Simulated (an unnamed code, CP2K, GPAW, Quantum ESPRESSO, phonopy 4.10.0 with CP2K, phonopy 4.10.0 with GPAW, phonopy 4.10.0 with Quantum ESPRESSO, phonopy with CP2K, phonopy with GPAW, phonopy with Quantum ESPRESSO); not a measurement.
**InAs (Fm-3m): frozen phonons in the unit cell**

Aim: the zone-centre modes of InAs (Fm-3m) from the forces on displaced atoms, in more than one program.

Program: Quantum ESPRESSO 7.5. Level of theory: DFT LDA, scalar-relativistic, plane waves, PseudoDojo norm-conserving pseudopotentials (first level). Results are calculated unless marked as measured.

Most raw output is cut from this account.

### 1. The starting structure

It takes space group Fm-3m (No. 225, cubic). Conventional cell: a = 5.755 Å, b = 5.755 Å, c = 5.755 Å, α = 90.00°, β = 90.00°, γ = 90.00°. In has 6 As at 2.88 Å nearest. Nearest to As lie 6 In at 2.88 Å. Farther neighbours are not listed.

### 2. A first look

A cheap run with smearing and empty bands tells whether the crystal has a gap, which sets the smearing width and the k meshes later on.

This step: DFT LDA, scalar-relativistic, plane waves, PAW; PAW set soft_1 (unnamed code).

The input, input.yaml:

```yaml
crystal:
  lattice:
    - [-2.877304, 0.0, 2.877304]
    - [0.0, 2.877304, 2.877304]
    - [-2.877304, 2.877304, 0.0]
  atoms:
    - { symbol: In, position: [0.5, 0.5, 0.5] }
    - { symbol: As, position: [0.0, 0.0, 0.0] }
kpoints:
  mp_grid: { grid: [6, 6, 6] }
hamiltonian:
  xc: lda
  pseudopotentials: { kind: paw, paw: { folder: soft_1 }, xc_functional: pbe }
scf:
  occupations: { method: gaussian, width: 0.1 }
output:
  forces: true
  stress: true
  eigenvalues: true
```

Started as:

```sh
$ dft run input.yaml --threads 4 --pin off --max-ram 9216MiB --backend cpu --events-out ev --progress --plain --runs-dir out
```

Run time: 0.44 s. Hardware: 4 threads of Arm Neoverse V2, shared host; peak memory 0.29 GiB.

Worked out from the results:

```yaml
pressure: -5.113 GPa
volume_per_atom: 23.82 Å³
gap_on_the_k_mesh: 0 eV
```

No gap opens on this mesh, so smearing is kept; the start stands at -5.1 GPa.

### 3. Relaxing the cell, Quantum ESPRESSO LDA

A level has its own equilibrium cell, which is sought here; levels that aren't relaxed below take the first one's cell. Plane waves with PseudoDojo NC potentials: the basis doesn't move with the atoms and converges with the cutoff.

This step: DFT LDA, scalar-relativistic, plane waves, PseudoDojo norm-conserving pseudopotentials (Quantum ESPRESSO 7.5).

The input, relax.py:

```python
import os
import numpy as np
from ase.io import read, write
from ase.calculators.espresso import Espresso, EspressoProfile
from ase.constraints import FixSymmetry
from ase.optimize import BFGS
from ase.filters import FrechetCellFilter

def calculator(label):
    return Espresso(profile=EspressoProfile(command='mpirun -n 4 pw.x -nk 4', pseudo_dir=os.path.abspath('pseudo')), directory=label,
                    pseudopotentials={'In': 'In.upf', 'As': 'As.upf'}, kpts=(12, 12, 12),
                    input_data=dict(ecutwfc=84.0, ecutrho=336.0, occupations='smearing', smearing='fd', degauss=0.00735, conv_thr=1e-10,
                                    mixing_beta=0.7, electron_maxstep=200, tprnfor=True, tstress=True))

atoms = read('POSCAR')
atoms.set_constraint(FixSymmetry(atoms, symprec=1e-3))
atoms.calc = calculator('relax')
opt = BFGS(FrechetCellFilter(atoms), trajectory='relax.traj')
if not opt.run(fmax=0.002, steps=80):
    raise RuntimeError('relaxation not converged')
print('cell', atoms.cell.cellpar().round(4), 'volume per atom', round(atoms.get_volume() / len(atoms), 4))
```

The input, POSCAR:

```
In As
 1.0000000000000000
    -2.8773040000000001    0.0000000000000000    2.8773040000000001
     0.0000000000000000    2.8773040000000001    2.8773040000000001
    -2.8773040000000001    2.8773040000000001    0.0000000000000000
 In  As 
   1   1
Direct
  0.5000000000000000  0.5000000000000000  0.5000000000000000
 -0.0000000000000000  0.0000000000000000 -0.0000000000000000
```

Started as:

```sh
$ python relax.py
```

The steps of the relaxation:

| step | energy less that of the first step (eV) | volume (Å³) |
| --- | --- | --- |
| 1 | 0.0000 | 47.64 |
| 2 | -0.0221 | 46.88 |
| 3 | -0.0626 | 43.56 |
| 4 | -0.0634 | 43.96 |
| 5 | -0.0634 | 43.93 |

| conventional cell, symmetrised | before | after | change |
| --- | --- | --- | --- |
| a (Å) | 5.755 | 5.601 | -2.7 % |
| b (Å) | 5.755 | 5.601 | -2.7 % |
| c (Å) | 5.755 | 5.601 | -2.7 % |
| volume (Å³/atom) | 23.82 | 21.96 | -7.8 % |

Final coordinates:

```
CELL_PARAMETERS angstrom
-2.80054 0.00000 2.80054
0.00000 2.80054 2.80054
-2.80054 2.80054 0.00000
ATOMIC_POSITIONS crystal
In 0.50000 0.50000 0.50000
As 0.00000 0.00000 0.00000
```

Worked out from the results:

| Quantity | Value |
| --- | --- |
| volume per atom | 21.96 Å³ |

The cutoff is raised for this step, since the stress converges more slowly than the forces and a low one would shrink the cell.

### 4. Forces on displaced atoms, Quantum ESPRESSO LDA (own cell)

At the zone centre all cells move alike, so single atoms of the unit cell are moved, by 0.03 Å along the few directions that symmetry leaves unlike.

The input, forces.py:

```python
import os
import numpy as np
from ase.io import read, write
from ase.calculators.espresso import Espresso, EspressoProfile
from glob import glob

def calculator(label):
    return Espresso(profile=EspressoProfile(command='mpirun -n 4 pw.x -nk 4', pseudo_dir=os.path.abspath('pseudo')), directory=label,
                    pseudopotentials={'In': 'In.upf', 'As': 'As.upf'}, kpts=(12, 12, 12),
                    input_data=dict(ecutwfc=68.0, ecutrho=272.0, occupations='smearing', smearing='fd', degauss=0.00735, conv_thr=1e-10,
                                    mixing_beta=0.7, electron_maxstep=200, tprnfor=True, tstress=False))

forces = []
for name in sorted(glob('POSCAR-*')):
    atoms = read(name, format='vasp')
    atoms.calc = calculator(name.replace('POSCAR', 'disp'))
    forces.append(atoms.get_forces())
    print(name, 'energy', round(atoms.get_potential_energy(), 6), 'eV  largest force', round(float(abs(forces[-1]).max()), 5), 'eV/A', flush=True)
np.save('forces.npy', np.array(forces))
```

The input, POSCAR:

```
In As
 1.0000000000000000
    -2.8005436999999982    0.0000000000000000    2.8005436999999986
     0.0000000000000000    2.8005436999999991    2.8005436999999973
    -2.8005436999999982    2.8005437000000004    0.0000000000000000
 In  As 
   1   1
Direct
  0.5000000000000000  0.4999999999999999  0.5000000000000000
  0.0000000000000000  0.0000000000000000 -0.0000000000000000
```

The input, displace.py:

```python
import phonopy
from phonopy.interface.calculator import read_crystal_structure, write_supercells_with_displacements

cell, info = read_crystal_structure('POSCAR', interface_mode='vasp')
ph = phonopy.Phonopy(cell, supercell_matrix=[1, 1, 1], primitive_matrix='P')
ph.generate_displacements(distance=0.03)
write_supercells_with_displacements('vasp', ph.supercell, ph.supercells_with_displacements)
ph.save('phonopy_disp.yaml')
print(len(ph.supercells_with_displacements), 'displaced supercells of', len(ph.supercell), 'atoms')
```

Started as:

```sh
$ python displace.py
$ python forces.py
```

The largest force component is 0.057 eV/Å.

### 5. Force constants by phonopy, Quantum ESPRESSO LDA (own cell)

Forces over shifts give the constants, symmetry fills in the rest, and the drift of the forces is removed so that the acoustic modes vanish at Γ.

The input, phonons.py:

```python
import numpy as np
import phonopy

ph = phonopy.load('phonopy_disp.yaml', produce_fc=False, is_nac=False)
f = np.load('forces.npy')
ph.forces = f - f.mean(axis=1, keepdims=True)
ph.produce_force_constants()
ph.symmetrize_force_constants()
ph.run_qpoints([[0, 0, 0]])
print('THz', np.round(ph.qpoints.frequencies[0], 3))
ph.set_irreps([0, 0, 0], degeneracy_tolerance=0.05)
ph.show_irreps()
```

Started as:

```sh
$ python phonons.py
```

Worked out from the results:

* highest optical zone-centre mode (no LO-TO term): 126.7 cm⁻¹
* lowest optical zone-centre mode: 126.7 cm⁻¹

No LO-TO term; unit eigenvectors of the mass-weighted matrix. Modes at Γ, with each element's share of the kinetic energy:

| mode | frequency (cm⁻¹) | symmetry | In % | As % |
| --- | --- | --- | --- | --- |
| 1 | 0.0 | T1u | 61 | 39 |
| 2 | 0.0 | T1u | 61 | 39 |
| 3 | 0.0 | T1u | 61 | 39 |
| 4 | 126.7 | T1u | 39 | 61 |
| 5 | 126.7 | T1u | 39 | 61 |
| 6 | 126.7 | T1u | 39 | 61 |

Displacements in mode 5 (126.7 cm⁻¹), the largest set to 1:
```
In1  0.00  0.00 -0.65
As2  0.00  0.00  1.00
```

The lowest optical mode at Γ lies at 127 cm⁻¹.

### 6. Forces on displaced atoms, CP2K LDA DZVP-MOLOPT-SR-GTH

Gaussian orbitals (DZVP-MOLOPT-SR-GTH) carry the states and a plane-wave grid the density; both limit the forces.

This step: DFT LDA, Gaussian and plane waves, DZVP-MOLOPT-SR-GTH basis, GTH pseudopotentials (CP2K 2026.2).

The input, forces.py:

```python
import os
import numpy as np
from ase.io import read, write
from ase.units import Rydberg
from ase.calculators.cp2k import CP2K
from glob import glob

INP = '''&FORCE_EVAL
 &DFT
  &XC
   &XC_FUNCTIONAL PADE
   &END
  &END
  &MGRID
   REL_CUTOFF 60
  &END
  &QS
   EPS_DEFAULT 1E-12
  &END
  &KPOINTS
   SCHEME MONKHORST-PACK 14 14 14
   GAMMA_CENTERED T
  &END
  &SCF
   EPS_SCF 2E-8
   SCF_GUESS ATOMIC
   ADDED_MOS 8
   &DIAGONALIZATION
   &END
   &MIXING
    METHOD BROYDEN_MIXING
    ALPHA 0.2
    NBUFFER 10
   &END
   &SMEAR
    METHOD FERMI_DIRAC
    ELECTRONIC_TEMPERATURE 1160
   &END
  &END
 &END
&END'''

def calculator(label):
    return CP2K(command='mpirun -n 4 cp2k.psmp -s', label=label, xc=None, basis_set='DZVP-MOLOPT-SR-GTH', basis_set_file='BASIS_MOLOPT',
                potential_file='GTH_POTENTIALS', pseudo_potential='GTH-PADE', cutoff=800 * Rydberg, max_scf=200,
                stress_tensor=False, print_level='MEDIUM', inp=INP)

forces = []
for name in sorted(glob('POSCAR-*')):
    atoms = read(name, format='vasp')
    atoms.calc = calculator(name.replace('POSCAR', 'disp'))
    forces.append(atoms.get_forces())
    print(name, 'energy', round(atoms.get_potential_energy(), 6), 'eV  largest force', round(float(abs(forces[-1]).max()), 5), 'eV/A', flush=True)
    atoms.calc.close()
np.save('forces.npy', np.array(forces))
```

POSCAR is that of step 4.

displace.py is that of step 4.

Started as:

```sh
$ python displace.py
$ python forces.py
```

Worked out from the results:

```
net force left over, by displaced cell : 0, 0 eV/Å
```

The largest force component is 0.060 eV/Å.

### 7. Force constants by phonopy, CP2K LDA DZVP-MOLOPT-SR-GTH

phonons.py is that of step 5.

Started as:

```sh
$ python phonons.py
```

Numbers from this step:

```
highest optical zone-centre mode (no LO-TO term) : 130.4 cm⁻¹
lowest optical zone-centre mode                  : 130.4 cm⁻¹
```

No LO-TO term; unit eigenvectors of the mass-weighted matrix. The modes at Γ (shares of kinetic energy by element, %):

| mode | frequency (cm⁻¹) | symmetry | In % | As % |
| --- | --- | --- | --- | --- |
| 1 | 0.0 | T1u | 61 | 39 |
| 2 | 0.0 | T1u | 61 | 39 |
| 3 | 0.0 | T1u | 61 | 39 |
| 4 | 130.4 | T1u | 39 | 61 |
| 5 | 130.4 | T1u | 39 | 61 |
| 6 | 130.4 | T1u | 39 | 61 |

The highest optical mode goes from 127 cm⁻¹ in the first level to 130 cm⁻¹ in the same cell.

### 8. Side by side: Quantum ESPRESSO LDA PseudoDojo 68 (own cell) and CP2K LDA DZVP-MOLOPT-SR-GTH 800

Both runs label their modes, so like is set beside like.

Worked out from the results:

* root-mean-square difference: 3.62 cm⁻¹
* largest difference: 3.62 cm⁻¹

Optical modes, paired by symmetry label. Frequencies side by side, by row:

| q (reciprocal lattice) | mode | Quantum ESPRESSO LDA PseudoDojo 68 (own cell) (cm⁻¹) | CP2K LDA DZVP-MOLOPT-SR-GTH 800 (cm⁻¹) |
| --- | --- | --- | --- |
| 0 0 0 | 4 | 126.7 | 130.4 |
| 0 0 0 | 5 | 126.7 | 130.4 |
| 0 0 0 | 6 | 126.7 | 130.4 |

The largest difference on the solved modes is 3.6 cm⁻¹, 2.9 % of the first level's highest frequency, on a mode that goes from 127 to 130 cm⁻¹.

### 9. Displaced cells, GPAW LDA szp(dzp)

Atomic orbitals (szp(dzp)) on a grid make a smaller and less complete basis than plane waves.

This step: DFT LDA, scalar-relativistic, numerical atomic orbitals (szp(dzp)), GPAW PAW setups (GPAW 26.7.0).

The input, forces.py:

```python
import os
import numpy as np
from ase.io import read, write
from gpaw import GPAW, FermiDirac
from glob import glob
from ase.parallel import parprint, world

def calculator(label):
    return GPAW(mode='lcao', basis='szp(dzp)', h=0.14, xc='LDA', kpts={'size': (14, 14, 14), 'gamma': True},
                occupations=FermiDirac(0.1), convergence={'density': 1e-7}, maxiter=200, txt=label + '.txt')

forces = []
for name in sorted(glob('POSCAR-*')):
    atoms = read(name, format='vasp')
    atoms.calc = calculator(name.replace('POSCAR', 'disp'))
    forces.append(atoms.get_forces())
    parprint(name, 'energy', round(atoms.get_potential_energy(), 6), 'eV  largest force', round(float(abs(forces[-1]).max()), 5), 'eV/A', flush=True)
if world.rank == 0:
    np.save('forces.npy', np.array(forces))
```

POSCAR is that of step 6.

displace.py is that of step 6.

Started as:

```sh
$ python displace.py
$ mpirun -n 4 gpaw python forces.py
```

Numbers from this step:

- net force left over, by displaced cell: 0.00117, 0.00251 eV/Å

The largest force component is 0.067 eV/Å.

### 10. Force constants by phonopy, GPAW LDA szp(dzp)

phonons.py is that of step 7.

Started as:

```sh
$ python phonons.py
```

Numbers from this step:

```yaml
highest_optical_zone_centre_mode_no_lo_to_term: 135.8 cm⁻¹
lowest_optical_zone_centre_mode: 135.8 cm⁻¹
```

No LO-TO term; unit eigenvectors of the mass-weighted matrix. The modes at Γ (shares of kinetic energy by element, %):

| mode | frequency (cm⁻¹) | symmetry | In % | As % |
| --- | --- | --- | --- | --- |
| 1 | 0.0 | T1u | 61 | 39 |
| 2 | 0.0 | T1u | 61 | 39 |
| 3 | 0.0 | T1u | 61 | 39 |
| 4 | 135.8 | T1u | 39 | 61 |
| 5 | 135.8 | T1u | 39 | 61 |
| 6 | 135.8 | T1u | 39 | 61 |

The highest optical mode goes from 127 cm⁻¹ in the first level to 136 cm⁻¹ in the same cell.

### 11. Side by side: Quantum ESPRESSO LDA PseudoDojo 68 (own cell) and GPAW LDA szp(dzp)

Numbers from this step:

| Item | Value |
| --- | --- |
| root-mean-square difference | 9.1 cm⁻¹ |
| largest difference | 9.1 cm⁻¹ |

Optical modes, paired by symmetry label. Frequencies side by side, by row:

| q (reciprocal lattice) | mode | Quantum ESPRESSO LDA PseudoDojo 68 (own cell) (cm⁻¹) | GPAW LDA szp(dzp) (cm⁻¹) |
| --- | --- | --- | --- |
| 0 0 0 | 4 | 126.7 | 135.8 |
| 0 0 0 | 5 | 126.7 | 135.8 |
| 0 0 0 | 6 | 126.7 | 135.8 |

The largest difference on the solved modes is 9.1 cm⁻¹, 7.2 % of the first level's highest frequency, on a mode that goes from 127 to 136 cm⁻¹.

### 12. Forces on displaced atoms, CP2K GFN1-xTB

Extended tight binding keeps a minimal basis and fitted matrix elements, to save cost against DFT; its parameters were fitted to molecules.

This step: GFN1-xTB tight binding, periodic (CP2K 2026.2).

The input, forces.py:

```python
import os
import numpy as np
from ase.io import read, write
from ase.calculators.cp2k import CP2K
from glob import glob

INP = '''&FORCE_EVAL
 &DFT
  &QS
   METHOD xTB
   EPS_DEFAULT 1E-12
   &XTB
    GFN_TYPE 1
    DO_EWALD T
    CHECK_ATOMIC_CHARGES F
   &END
  &END
  &POISSON
   &EWALD
    EWALD_TYPE SPME
    ALPHA 1.0
    GMAX 75
   &END
  &END
  &KPOINTS
   SCHEME MONKHORST-PACK 14 14 14
   GAMMA_CENTERED T
  &END
  &SCF
   EPS_SCF 1E-6
   SCF_GUESS ATOMIC
   ADDED_MOS 8
   &DIAGONALIZATION
   &END
   &MIXING
    METHOD BROYDEN_MIXING
    ALPHA 0.2
    NBUFFER 10
   &END
   &SMEAR
    METHOD FERMI_DIRAC
    ELECTRONIC_TEMPERATURE 1160
   &END
  &END
 &END
&END'''

def calculator(label):
    return CP2K(command='mpirun -n 4 cp2k.psmp -s', label=label, xc=None, basis_set=None, basis_set_file=None, potential_file=None,
                pseudo_potential=None, cutoff=None, max_scf=200, poisson_solver=None, stress_tensor=False, print_level='MEDIUM', inp=INP)

forces = []
for name in sorted(glob('POSCAR-*')):
    atoms = read(name, format='vasp')
    atoms.calc = calculator(name.replace('POSCAR', 'disp'))
    forces.append(atoms.get_forces())
    print(name, 'energy', round(atoms.get_potential_energy(), 6), 'eV  largest force', round(float(abs(forces[-1]).max()), 5), 'eV/A', flush=True)
    atoms.calc.close()
np.save('forces.npy', np.array(forces))
```

POSCAR is that of step 9.

displace.py is that of step 9.

Started as:

```sh
$ python displace.py
$ python forces.py
```

Numbers from this step:

* net force left over, by displaced cell: 0, 0 eV/Å

The largest force component is 0.094 eV/Å.

### 13. Force constants by phonopy, CP2K GFN1-xTB

phonons.py is that of step 10.

Started as:

```sh
$ python phonons.py
```

Numbers from this step:

```yaml
highest_optical_zone_centre_mode_no_lo_to_term: 162.7 cm⁻¹
lowest_optical_zone_centre_mode: 162.7 cm⁻¹
```

No LO-TO term; unit eigenvectors of the mass-weighted matrix. Modes at Γ, with each element's share of the kinetic energy:

| mode | frequency (cm⁻¹) | symmetry | In % | As % |
| --- | --- | --- | --- | --- |
| 1 | 0.0 | T1u | 61 | 39 |
| 2 | 0.0 | T1u | 61 | 39 |
| 3 | 0.0 | T1u | 61 | 39 |
| 4 | 162.7 | T1u | 39 | 61 |
| 5 | 162.7 | T1u | 39 | 61 |
| 6 | 162.7 | T1u | 39 | 61 |

The highest optical mode goes from 127 cm⁻¹ in the first level to 163 cm⁻¹ in the same cell, which was relaxed with LDA and not with GFN1-xTB.

### 14. The two compared: Quantum ESPRESSO LDA PseudoDojo 68 (own cell) and CP2K GFN1-xTB

Worked out from the results:

| Item | Value |
| --- | --- |
| root-mean-square difference | 35.93 cm⁻¹ |
| largest difference | 35.93 cm⁻¹ |

Optical modes, paired by symmetry label. Frequencies side by side, by row:

| q (reciprocal lattice) | mode | Quantum ESPRESSO LDA PseudoDojo 68 (own cell) (cm⁻¹) | CP2K GFN1-xTB (cm⁻¹) |
| --- | --- | --- | --- |
| 0 0 0 | 4 | 126.7 | 162.7 |
| 0 0 0 | 5 | 126.7 | 162.7 |
| 0 0 0 | 6 | 126.7 | 162.7 |

The largest difference on the solved modes is 35.9 cm⁻¹, 28 % of the first level's highest frequency, on a mode that goes from 127 to 163 cm⁻¹.

### 15. All levels side by side

Results are set side by side.

Optical modes at the zone centre, no LO-TO term. Levels:

| level | volume (Å³/atom) | highest (cm⁻¹) | median (cm⁻¹) | lowest optical (cm⁻¹) | imaginary modes |
| --- | --- | --- | --- | --- | --- |
| Quantum ESPRESSO LDA PseudoDojo 68 (own cell) | 21.96 | 126.7 | 126.7 | 126.7 | 0 |
| CP2K LDA DZVP-MOLOPT-SR-GTH 800 | 21.96 | 130.4 | 130.4 | 130.4 | 0 |
| GPAW LDA szp(dzp) | 21.96 | 135.8 | 135.8 | 135.8 | 0 |
| CP2K GFN1-xTB | 21.96 | 162.7 | 162.7 | 162.7 | 0 |

The highest mode spans 126.7 to 162.7 cm⁻¹ over the rows.

### 16. Outcome

| Property | Result |
| --- | --- |
| space group after relaxation | Fm-3m |
| highest and lowest optical mode, Quantum ESPRESSO LDA PseudoDojo 68 (own cell) | 127 and 127 cm⁻¹ |
| highest and lowest optical mode, CP2K LDA DZVP-MOLOPT-SR-GTH 800 | 130 and 130 cm⁻¹ |
| highest and lowest optical mode, GPAW LDA szp(dzp) | 136 and 136 cm⁻¹ |
| highest and lowest optical mode, CP2K GFN1-xTB | 163 and 163 cm⁻¹ |
| highest optical zone-centre mode (no LO-TO term) (first level) | 126.7 cm⁻¹ |

In words: With Quantum ESPRESSO LDA the optical modes of InAs at the zone centre lie at 127 cm⁻¹, so it is stable at Γ. In the first level's cell, CP2K LDA DZVP-MOLOPT-SR-GTH 800 misses Quantum ESPRESSO LDA PseudoDojo 68 by 2.9 %, and CP2K GFN1-xTB, the farthest, misses it by 28 % of its highest frequency (root mean square). Of the further levels CP2K LDA DZVP-MOLOPT-SR-GTH 800 and GPAW LDA szp(dzp) stand closest, 4.3 % apart by the same measure. The levels ran on unlike k meshes (12×12×12 and 14×14×14), which enters the differences in a metal. No row of the table has an imaginary mode at the zone centre; other wavevectors were not solved. Fitted and semiempirical models are trusted only near the systems that they were fitted to. These are harmonic frequencies at zero temperature: anharmonic shifts and linewidths and thermal expansion are left out. The functional closes or nearly closes the gap here, so the crystal was run with smearing as for a metal, whatever it is in nature. The unnamed code's run uses PAW files made for PBE under another functional. The structure comes from a database and need not be the phase that is stable at ambient conditions. The electrons are smeared by 0.0999611 and 0.1 eV in the forces, which acts like an electron temperature; in a metal or semimetal, modes can move by several per cent with it and with the k mesh.

[Host names and launcher messages were left out of these logs when they were recorded.]

[Logs are printed without paths, hosts, clocks, repeated set-up lines and the standing remarks that a program may print on its own settings, such as how far it seeks lower states.]

[Hosts, paths, dates, database ids (printed as entryN), source tags and the programs' standing remarks are cut or masked in the printed files.]
